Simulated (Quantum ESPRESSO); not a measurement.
# PrCd: which magnetic order is lowest, part 2 of 2

Aim: find out which collinear order of PrCd costs least.

Quantum ESPRESSO 7.5; PBE with U = 6 eV on Pr f (atomic projectors); plane waves with SSSP 1.3 efficiency PBE potentials, no spin-orbit coupling.

So far, absolute magnetization (μB): step 2 (start 1: ferro +) 2.66.

### 3. Run 2 (antiferro q=(0,0,1/2) +−)

The cell is doubled to 4 atoms to hold this order. The wavevector q is in fractions of the reciprocal vectors of the crystal's primitive cell, as the cells of these inputs are built from it; moments change sign between cells as cos(2π q·R).

pw.in

```
&CONTROL
  calculation = 'scf'
  prefix = 'pwscf'
  outdir = './tmp'
  pseudo_dir = './pseudo'
  disk_io = 'nowf'
/
&SYSTEM
  ibrav = 0
  celldm(1) = 8
  nat = 4
  ntyp = 3
  ecutwfc = 60
  ecutrho = 480
  nbnd = 34
  occupations = 'smearing'
  smearing = 'fd'
  degauss = 0.00999582
  nspin = 2
  starting_magnetization(1) = 0.1538
  starting_magnetization(2) = -0.1538
  starting_magnetization(3) = 0
/
&ELECTRONS
  conv_thr = 8d-09
  electron_maxstep = 150
  mixing_beta = 0.3
/
ATOMIC_SPECIES
Pr1   140.9077 Pr.paw.z_13.atompaw.wentzcovitch.v1.2.upf
Pr2   140.9077 Pr.paw.z_13.atompaw.wentzcovitch.v1.2.upf
Cd    112.4140 Cd.pbe-dn-rrkjus_psl.0.3.1.UPF
CELL_PARAMETERS alat
   0.9023442245088    0.0000000000000    0.0000000000000
   0.0000000000000    0.9023442245088    0.0000000000000
   0.0000000000000    0.0000000000000    1.8046884490176
ATOMIC_POSITIONS crystal
Pr1     0.5000000000    0.5000000000    0.2500000000
Pr2     0.5000000000    0.5000000000    0.7500000000
Cd      0.0000000000    0.0000000000    0.0000000000
Cd      0.0000000000    0.0000000000    0.5000000000
K_POINTS automatic
8 8 4 0 0 0
HUBBARD {atomic}
U Pr1-4f 6.0000
U Pr2-4f 6.0000
```

The run is started by

```
$ OMP_NUM_THREADS=1 mpirun -n 4 pw.x -nk 4 -in pw.in > pw.out
```

Log:

```text
[banner, memory and clock lines left out]
Program PWSCF v.7.5 starts

     file Pr.paw.z_13.atompaw.wentzcovitch.v1.2.upf: wavefunction(s)  6S 0P 5D 0D 0F renormalized
     file Pr.paw.z_13.atompaw.wentzcovitch.v1.2.upf: wavefunction(s)  6S 0P 5D 0D 0F renormalized
     file Cd.pbe-dn-rrkjus_psl.0.3.1.UPF: wavefunction(s)  4D renormalized
     Message from routine setup:
     using ibrav=0 with symmetry is DISCOURAGED, use correct ibrav instead

     bravais-lattice index     =            0
     lattice parameter (alat)  =       8.0000  a.u.
     unit-cell volume          =     752.3444 (a.u.)^3
     number of atoms/cell      =            4
     number of atomic types    =            3
     number of electrons       =        50.00
     number of Kohn-Sham states=           34
     kinetic-energy cutoff     =      60.0000  Ry
     charge density cutoff     =     480.0000  Ry
     scf convergence threshold =      8.0E-09
     mixing beta               =       0.3000
     number of iterations used =            8  plain     mixing
     Exchange-correlation= PBE
                           (   1   4   3   4   0   0   0)
     Hubbard projectors: atomic
     Hubbard parameters of DFT+U (Dudarev formulation) in eV:
     U(Pr1-4f) =  6.0000
     U(Pr2-4f) =  6.0000

     Internal variables: lda_plus_u =T, lda_plus_u_kind = 0

     Internal variables: orbital_resolved =F, hub_pot_fix =F, apply_U = F

     celldm(1)=   8.000000  celldm(2)=   0.000000  celldm(3)=   0.000000
     celldm(4)=   0.000000  celldm(5)=   0.000000  celldm(6)=   0.000000

     crystal axes: (cart. coord. in units of alat)
               a(1) = (   0.902344   0.000000   0.000000 )
               a(2) = (   0.000000   0.902344   0.000000 )
               a(3) = (   0.000000   0.000000   1.804688 )

     reciprocal axes: (cart. coord. in units 2 pi/alat)
               b(1) = (  1.108225  0.000000  0.000000 )
               b(2) = (  0.000000  1.108225  0.000000 )
               b(3) = (  0.000000  0.000000  0.554112 )

     PseudoPot. # 1 for Pr read from file:
     Pr.paw.z_13.atompaw.wentzcovitch.v1.2.upf
     Pseudo is Projector augmented-wave + core cor, Zval = 13.0

     PseudoPot. # 2 for Pr read from file:
     Pr.paw.z_13.atompaw.wentzcovitch.v1.2.upf
     Pseudo is Projector augmented-wave + core cor, Zval = 13.0

     PseudoPot. # 3 for Cd read from file:
     Cd.pbe-dn-rrkjus_psl.0.3.1.UPF
     Pseudo is Ultrasoft + core correction, Zval = 12.0

     atomic species   valence    mass     pseudopotential
     Pr1              13.00   140.90770     Pr( 1.00)
     Pr2              13.00   140.90770     Pr( 1.00)
     Cd               12.00   112.41400     Cd( 1.00)

     Starting magnetic structure
     atomic species   magnetization
     Pr1             0.154
     Pr2            -0.154
     Cd              0.000

     16 Sym. Ops., with inversion, found ( 8 have fractional translation)

   Cartesian axes

     site n.     atom                  positions (alat units)
         1        Pr1    tau(   1) = (   0.4511721   0.4511721   0.4511721  )
         2        Pr2    tau(   2) = (   0.4511721   0.4511721   1.3535163  )
         3        Cd     tau(   3) = (   0.0000000   0.0000000   0.0000000  )
         4        Cd     tau(   4) = (   0.0000000   0.0000000   0.9023442  )

     number of k points=    45  Fermi-Dirac smearing, width (Ry)=  0.0100
                       cart. coord. in units 2pi/alat
        k(    1) = (   0.0000000   0.0000000   0.0000000), wk =   0.0039062
        k(    2) = (   0.0000000   0.0000000   0.1385281), wk =   0.0078125
        k(    3) = (   0.0000000   0.0000000  -0.2770561), wk =   0.0039062
        k(    4) = (   0.0000000   0.1385281   0.0000000), wk =   0.0156250
        k(    5) = (   0.0000000   0.1385281   0.1385281), wk =   0.0312500
        [... 40 further k-points ...]

     Dense  grid:   133637 G-vectors     FFT dimensions: (  54,  54, 108)

     Smooth grid:    47219 G-vectors     FFT dimensions: (  36,  36,  72)

     Generating pointlists ...
     new r_m :   0.3223 (alat units)  2.5788 (a.u.) for type    1
     new r_m :   0.3223 (alat units)  2.5788 (a.u.) for type    2
     new r_m :   0.3223 (alat units)  2.5788 (a.u.) for type    3

     Initial potential from superposition of free atoms

     starting charge      49.9754, renormalised to      50.0000

     STARTING HUBBARD OCCUPATIONS:

     =================== HUBBARD OCCUPATIONS ===================
     ------------------------ ATOM    1 ------------------------
     Tr[ns(  1)] (up, down, total) =   2.00000  0.00000  2.00000
     Atomic magnetic moment for atom   1 =   2.00000
     [... lines left out ...]
     ------------------------ ATOM    2 ------------------------
     Tr[ns(  2)] (up, down, total) =   0.00000  2.00000  2.00000
     Atomic magnetic moment for atom   2 =  -2.00000
     [... lines left out ...]
     Number of occupied Hubbard levels =    4.0000

     Atomic wfc used for Hubbard projectors are NOT orthogonalized

     Starting wfcs are   82 randomized atomic wfcs
     Checking if some PAW data can be deallocated...

     Self-consistent Calculation

     iteration #  1     ecut=    60.00 Ry     beta= 0.30
     Davidson diagonalization with overlap
     ethr =  1.00E-02,  avg # of iterations =  1.6

     =================== HUBBARD OCCUPATIONS ===================
     ------------------------ ATOM    1 ------------------------
     Tr[ns(  1)] (up, down, total) =   1.16846  0.03172  1.20017
     Atomic magnetic moment for atom   1 =   1.13674
     [... lines left out ...]
     ------------------------ ATOM    2 ------------------------
     Tr[ns(  2)] (up, down, total) =   0.03158  0.76875  0.80034
     Atomic magnetic moment for atom   2 =  -0.73717
     [... lines left out ...]
     Number of occupied Hubbard levels =    2.0005

     total energy              =   -1259.98713170 Ry
     estimated scf accuracy    <       1.21321784 Ry

     total magnetization       =     0.41 Bohr mag/cell
     absolute magnetization    =     2.75 Bohr mag/cell

     iteration #  2     ecut=    60.00 Ry     beta= 0.30
     Davidson diagonalization with overlap
     ethr =  2.43E-03,  avg # of iterations =  6.1

     total energy              =   -1258.71575661 Ry
     estimated scf accuracy    <      48.39102830 Ry

     total magnetization       =    -4.12 Bohr mag/cell
     absolute magnetization    =     4.66 Bohr mag/cell

     [... further iterations left out ...]

     iteration # 78     ecut=    60.00 Ry     beta= 0.30
     Davidson diagonalization with overlap
     ethr =  6.86E-11,  avg # of iterations =  9.4

     total energy              =   -1261.17729189 Ry
     estimated scf accuracy    <       0.00000001 Ry

     total magnetization       =     0.15 Bohr mag/cell
     absolute magnetization    =     4.72 Bohr mag/cell

     iteration # 79     ecut=    60.00 Ry     beta= 0.30
     Davidson diagonalization with overlap
     ethr =  2.53E-11,  avg # of iterations =  8.6

     Magnetic moment per site  (integrated on atomic sphere of radius R)
     atom   1 (R=0.322)  charge= 10.7886  magn=  2.1811
     atom   2 (R=0.322)  charge= 10.7898  magn= -2.1235
     atom   3 (R=0.322)  charge= 11.2308  magn=  0.0065
     atom   4 (R=0.322)  charge= 11.2308  magn=  0.0065

     End of self-consistent calculation

     =================== HUBBARD OCCUPATIONS ===================
     ------------------------ ATOM    1 ------------------------
     Tr[ns(  1)] (up, down, total) =   2.02221  0.02167  2.04388
     Atomic magnetic moment for atom   1 =   2.00053
     [... lines left out ...]
     ------------------------ ATOM    2 ------------------------
     Tr[ns(  2)] (up, down, total) =   0.02126  2.01688  2.03815
     Atomic magnetic moment for atom   2 =  -1.99562
     [... lines left out ...]
     Number of occupied Hubbard levels =    4.0820

     [... lines left out ...]
     the Fermi energy is    11.6772 ev

!    total energy              =   -1261.17729205 Ry
     estimated scf accuracy    <          6.5E-09 Ry
     smearing contrib. (-TS)   =      -0.01872360 Ry
     internal energy E=F+TS    =   -1261.15856845 Ry

     The total energy is F=E-TS. E is the sum of the following terms:
     one-electron contribution =     -85.03352355 Ry
     hartree contribution      =      88.02925117 Ry
     xc contribution           =    -109.90160916 Ry
     ewald contribution        =    -315.36693615 Ry
     Hubbard energy            =       0.01949367 Ry
     one-center paw contrib.   =    -838.90524444 Ry

     total magnetization       =     0.14 Bohr mag/cell
     absolute magnetization    =     4.72 Bohr mag/cell

     convergence has been achieved in  79 iterations
```

It took 12 min on 4 MPI ranks of Arm Neoverse V2, shared host; peak memory 2.2 GiB.

Spin moment in the atom's sphere by atom:

```csv
atom,spin moment in the atom's sphere (μB)
Pr1,2.18
Pr2,-2.12
Cd3,0.01
Cd4,0.01
```

This step gave:

| Property | Result |
| --- | --- |
| smearing term TS | 0.2547 eV |
| magnetization | 0.144 μB |
| absolute magnetization | 4.72 μB |
| final state | antiferromagnetic |

### 4. Run 3 (antiferro q=(1/2,1/2,1/2) +−)

The cell is doubled to 4 atoms to hold this order.

pw.in: that of step 3 with these lines changed.

```diff
@@ -33,12 +33,12 @@
 CELL_PARAMETERS alat
-   0.9023442245088    0.0000000000000    0.0000000000000
-   0.0000000000000    0.9023442245088    0.0000000000000
-   0.0000000000000    0.0000000000000    1.8046884490176
+   1.8046884490176    0.0000000000000    0.0000000000000
+   0.9023442245088    0.9023442245088    0.0000000000000
+   0.9023442245088    0.0000000000000    0.9023442245088
 ATOMIC_POSITIONS crystal
-Pr1     0.5000000000    0.5000000000    0.2500000000
-Pr2     0.5000000000    0.5000000000    0.7500000000
+Pr1     0.7500000000    0.5000000000    0.5000000000
+Pr2     0.2500000000    0.5000000000    0.5000000000
 Cd      0.0000000000    0.0000000000    0.0000000000
-Cd      0.0000000000    0.0000000000    0.5000000000
+Cd      0.5000000000    0.0000000000    0.0000000000
 K_POINTS automatic
-8 8 4 0 0 0
+4 8 8 0 0 0
 HUBBARD {atomic}
```

Log:

```text
     [... lines left out ...]
Program PWSCF v.7.5 starts
     [... lines left out ...]
     number of atoms/cell      =            4
     [... lines left out ...]
     number of electrons       =        50.00
     number of Kohn-Sham states=           34
     kinetic-energy cutoff     =      60.0000  Ry
     charge density cutoff     =     480.0000  Ry
     scf convergence threshold =      8.0E-09
     [... lines left out ...]
     48 Sym. Ops., with inversion, found (24 have fractional translation)
     [... lines left out ...]
     number of k points=    19  Fermi-Dirac smearing, width (Ry)=  0.0100
     [... lines left out ...]
     iteration # 88     ecut=    60.00 Ry     beta= 0.30
     [... lines left out ...]
     Magnetic moment per site  (integrated on atomic sphere of radius R)
     atom   1 (R=0.322)  charge= 10.7986  magn=  2.1180
     atom   2 (R=0.322)  charge= 10.8158  magn= -2.1509
     atom   3 (R=0.322)  charge= 11.2348  magn=  0.0094
     atom   4 (R=0.322)  charge= 11.2348  magn=  0.0094
     [... lines left out ...]
     Tr[ns(  1)] (up, down, total) =   2.12282  0.02152  2.14435
     [... lines left out ...]
     Tr[ns(  2)] (up, down, total) =   0.02152  2.17797  2.19948
     [... lines left out ...]
     the Fermi energy is    11.6422 ev
!    total energy              =   -1260.74773274 Ry
     estimated scf accuracy    <          2.8E-09 Ry
     smearing contrib. (-TS)   =      -0.07674214 Ry
     [... lines left out ...]
     total magnetization       =     0.06 Bohr mag/cell
     absolute magnetization    =     4.47 Bohr mag/cell
     convergence has been achieved in  88 iterations
```

The job ended after 11 min (4 MPI ranks; peak memory 2 GiB; 42 min of CPU time).

Spin moment in the atom's sphere by atom:

```
atom  spin moment in the atom's sphere (μB)
 Pr1                                   2.12
 Pr2                                  -2.15
 Cd3                                   0.01
 Cd4                                   0.01
```

Read from the output:

| Quantity | Value |
| --- | --- |
| smearing term TS | 1.044 eV |
| magnetization | 0.065 μB |
| absolute magnetization | 4.473 μB |
| final state | antiferromagnetic |

### 5. Run 4, typed as antiferro q=(0,1/2,1/2) +−

The cell is doubled to 4 atoms to hold this order.

pw.in: that of step 4 with these lines changed.

```diff
@@ -33,12 +33,12 @@
 CELL_PARAMETERS alat
-   1.8046884490176    0.0000000000000    0.0000000000000
-   0.9023442245088    0.9023442245088    0.0000000000000
-   0.9023442245088    0.0000000000000    0.9023442245088
+   0.9023442245088    0.0000000000000    0.0000000000000
+   0.0000000000000    1.8046884490176    0.0000000000000
+   0.0000000000000    0.9023442245088    0.9023442245088
 ATOMIC_POSITIONS crystal
-Pr1     0.7500000000    0.5000000000    0.5000000000
-Pr2     0.2500000000    0.5000000000    0.5000000000
+Pr1     0.5000000000    0.0000000000    0.5000000000
+Pr2     0.5000000000    0.5000000000    0.5000000000
 Cd      0.0000000000    0.0000000000    0.0000000000
-Cd      0.5000000000    0.0000000000    0.0000000000
+Cd      0.0000000000    0.5000000000    0.0000000000
 K_POINTS automatic
-4 8 8 0 0 0
+8 4 8 0 0 0
 HUBBARD {atomic}
```

Log:

```text
     [... lines left out ...]
Program PWSCF v.7.5 starts
     [... lines left out ...]
     number of atoms/cell      =            4
     [... lines left out ...]
     number of electrons       =        50.00
     number of Kohn-Sham states=           34
     kinetic-energy cutoff     =      60.0000  Ry
     charge density cutoff     =     480.0000  Ry
     scf convergence threshold =      8.0E-09
     [... lines left out ...]
     16 Sym. Ops., with inversion, found ( 8 have fractional translation)
     [... lines left out ...]
     number of k points=    45  Fermi-Dirac smearing, width (Ry)=  0.0100
     [... lines left out ...]
     iteration # 51     ecut=    60.00 Ry     beta= 0.30
     [... lines left out ...]
     Magnetic moment per site  (integrated on atomic sphere of radius R)
     atom   1 (R=0.322)  charge= 10.7913  magn=  2.1542
     atom   2 (R=0.322)  charge= 10.7876  magn= -2.0771
     atom   3 (R=0.322)  charge= 11.2300  magn= -0.0011
     atom   4 (R=0.322)  charge= 11.2300  magn= -0.0011
     [... lines left out ...]
     Tr[ns(  1)] (up, down, total) =   2.02091  0.02209  2.04301
     [... lines left out ...]
     Tr[ns(  2)] (up, down, total) =   0.02331  2.02031  2.04362
     [... lines left out ...]
     the Fermi energy is    11.6663 ev
!    total energy              =   -1261.15587661 Ry
     estimated scf accuracy    <          4.1E-09 Ry
     smearing contrib. (-TS)   =      -0.01950552 Ry
     [... lines left out ...]
     total magnetization       =     0.15 Bohr mag/cell
     absolute magnetization    =     4.65 Bohr mag/cell
     convergence has been achieved in  51 iterations
```

It took 9.6 min on 4 MPI ranks; peak memory 2.2 GiB.

This step gave:

* smearing term TS: 0.2654 eV
* magnetization: 0.145 μB
* absolute magnetization: 4.652 μB
* final state: antiferromagnetic
* largest moment: 2.154 μB

### 6. Run 5 (no spin polarisation)

pw.in

```
&CONTROL
  calculation = 'scf'
  prefix = 'pwscf'
  outdir = './tmp'
  pseudo_dir = './pseudo'
  disk_io = 'nowf'
/
&SYSTEM
  ibrav = 0
  celldm(1) = 8
  nat = 2
  ntyp = 2
  ecutwfc = 60
  ecutrho = 480
  nbnd = 19
  occupations = 'smearing'
  smearing = 'fd'
  degauss = 0.00999582
/
&ELECTRONS
  conv_thr = 4d-09
  electron_maxstep = 150
  mixing_beta = 0.3
/
ATOMIC_SPECIES
Pr    140.9077 Pr.paw.z_13.atompaw.wentzcovitch.v1.2.upf
Cd    112.4140 Cd.pbe-dn-rrkjus_psl.0.3.1.UPF
CELL_PARAMETERS alat
   0.9023442245088    0.0000000000000    0.0000000000000
   0.0000000000000    0.9023442245088    0.0000000000000
   0.0000000000000    0.0000000000000    0.9023442245088
ATOMIC_POSITIONS crystal
Pr      0.5000000000    0.5000000000    0.5000000000
Cd      0.0000000000    0.0000000000    0.0000000000
K_POINTS automatic
8 8 8 0 0 0
HUBBARD {atomic}
U Pr-4f 6.0000
```

Log:

```text
     [... lines left out ...]
Program PWSCF v.7.5 starts
     [... lines left out ...]
     number of atoms/cell      =            2
     [... lines left out ...]
     number of electrons       =        25.00
     number of Kohn-Sham states=           19
     kinetic-energy cutoff     =      60.0000  Ry
     charge density cutoff     =     480.0000  Ry
     scf convergence threshold =      4.0E-09
     [... lines left out ...]
     48 Sym. Ops., with inversion, found
     [... lines left out ...]
     number of k points=    35  Fermi-Dirac smearing, width (Ry)=  0.0100
     [... lines left out ...]
     iteration # 20     ecut=    60.00 Ry     beta= 0.30
     [... lines left out ...]
     Tr[ns(  1)] =   1.91571
     [... lines left out ...]
     the Fermi energy is    11.6095 ev
!    total energy              =    -630.20179126 Ry
     estimated scf accuracy    <          3.7E-09 Ry
     smearing contrib. (-TS)   =      -0.05795063 Ry
     [... lines left out ...]
     convergence has been achieved in  20 iterations
```

Elapsed: 25 s, on 4 MPI ranks; peak memory 0.98 GiB.

Read from the output:

```yaml
smearing_term_ts: 0.7885 eV
final_state: non-magnetic (no spin polarisation)
```

### 7. Ranking

An order is kept where moments of 0.15 μB or more survive with the typed signs; meshes match where a doubled cell samples the same k points as the first cell.

Orders:

| start | final state | typed order kept | energy over the lowest (meV a seeded atom) | largest site moment (μB) | net moment (μB a cell of the first run) | mesh matched | CPU time (s) |
| --- | --- | --- | --- | --- | --- | --- | --- |
| ferro + | ferromagnetic | yes | 4012 | 2.284 | 2.659 | yes | 256.5 |
| antiferro q=(0,0,1/2) +- | antiferromagnetic | yes | 0 | 2.181 | 0.07215 | yes | 2802 |
| antiferro q=(1/2,1/2,1/2) +- | antiferromagnetic | yes | 2922 | 2.151 | 0.03248 | yes | 2523 |
| antiferro q=(0,1/2,1/2) +- | antiferromagnetic | yes | 145.7 | 2.154 | 0.07261 | yes | 2294 |
| no spin polarisation | non-magnetic | - | 5263 | 0 | 0 | yes | 101.6 |

### 8. Fillings of the first corrected shells

```
                       start  type  spin                         occupation numbers
                     ferro +    Pr    up  0.300 0.300 0.300 0.303 0.309 0.309 0.309
                     ferro +    Pr  down  0.002 0.002 0.002 0.003 0.004 0.004 0.004
    antiferro q=(0,0,1/2) +-   Pr1    up  0.002 0.004 0.006 0.006 0.006 0.999 0.999
    antiferro q=(0,0,1/2) +-   Pr1  down  0.002 0.002 0.002 0.003 0.004 0.005 0.005
    antiferro q=(0,0,1/2) +-   Pr2    up  0.002 0.002 0.002 0.003 0.004 0.004 0.004
    antiferro q=(0,0,1/2) +-   Pr2  down  0.002 0.002 0.002 0.003 0.007 1.000 1.000
antiferro q=(1/2,1/2,1/2) +-   Pr1    up  0.298 0.302 0.302 0.302 0.306 0.306 0.306
antiferro q=(1/2,1/2,1/2) +-   Pr1  down  0.002 0.002 0.002 0.003 0.004 0.004 0.004
antiferro q=(1/2,1/2,1/2) +-   Pr2    up  0.002 0.002 0.002 0.003 0.004 0.004 0.004
antiferro q=(1/2,1/2,1/2) +-   Pr2  down  0.004 0.004 0.004 0.390 0.390 0.390 0.996
  antiferro q=(0,1/2,1/2) +-   Pr1    up  0.003 0.003 0.003 0.007 0.007 0.998 0.999
  antiferro q=(0,1/2,1/2) +-   Pr1  down  0.002 0.002 0.002 0.003 0.004 0.005 0.005
  antiferro q=(0,1/2,1/2) +-   Pr2    up  0.002 0.002 0.002 0.003 0.005 0.005 0.005
  antiferro q=(0,1/2,1/2) +-   Pr2  down  0.003 0.003 0.006 0.006 0.006 0.998 0.998
```

### 9. Results

```
moments, largest by run                         : 2.28, 2.18, 2.15, 2.15, 0 μB
spread of the energies of the runs with moments : 4012 meV a seeded atom
```

**Reading.** Under a U these runs seem to end in unlike orbital states: the fillings of their corrected shells differ, or their energies lie too far apart for exchange alone. The differences are then no exchange energies, and the ranking says little of the magnetic order. Seeding all runs from one set of occupation matrices is the usual remedy. Open 4f shells have many stationary orbital fillings, so the state need not be the lowest, and spin-only moments miss the orbital part. Energies are free energies at an electronic temperature of 1580 K, which lowers moments and differences where the moments are itinerant.

[Logs and program files are shortened in this print: banners, set-up blocks, solver, clock and traceback lines can be left out without a mark of their own.]

[Logs are printed without paths, hosts, clocks, repeated set-up lines and the standing remarks that a program may print on its own settings, such as how far it seeks lower states.]

[Hosts, paths, dates, database ids (printed as entryN), source tags and the programs' standing remarks are cut or masked in the printed files.]

[Where a cell is said to come from a database of computed structures, the database is the Materials Project.]
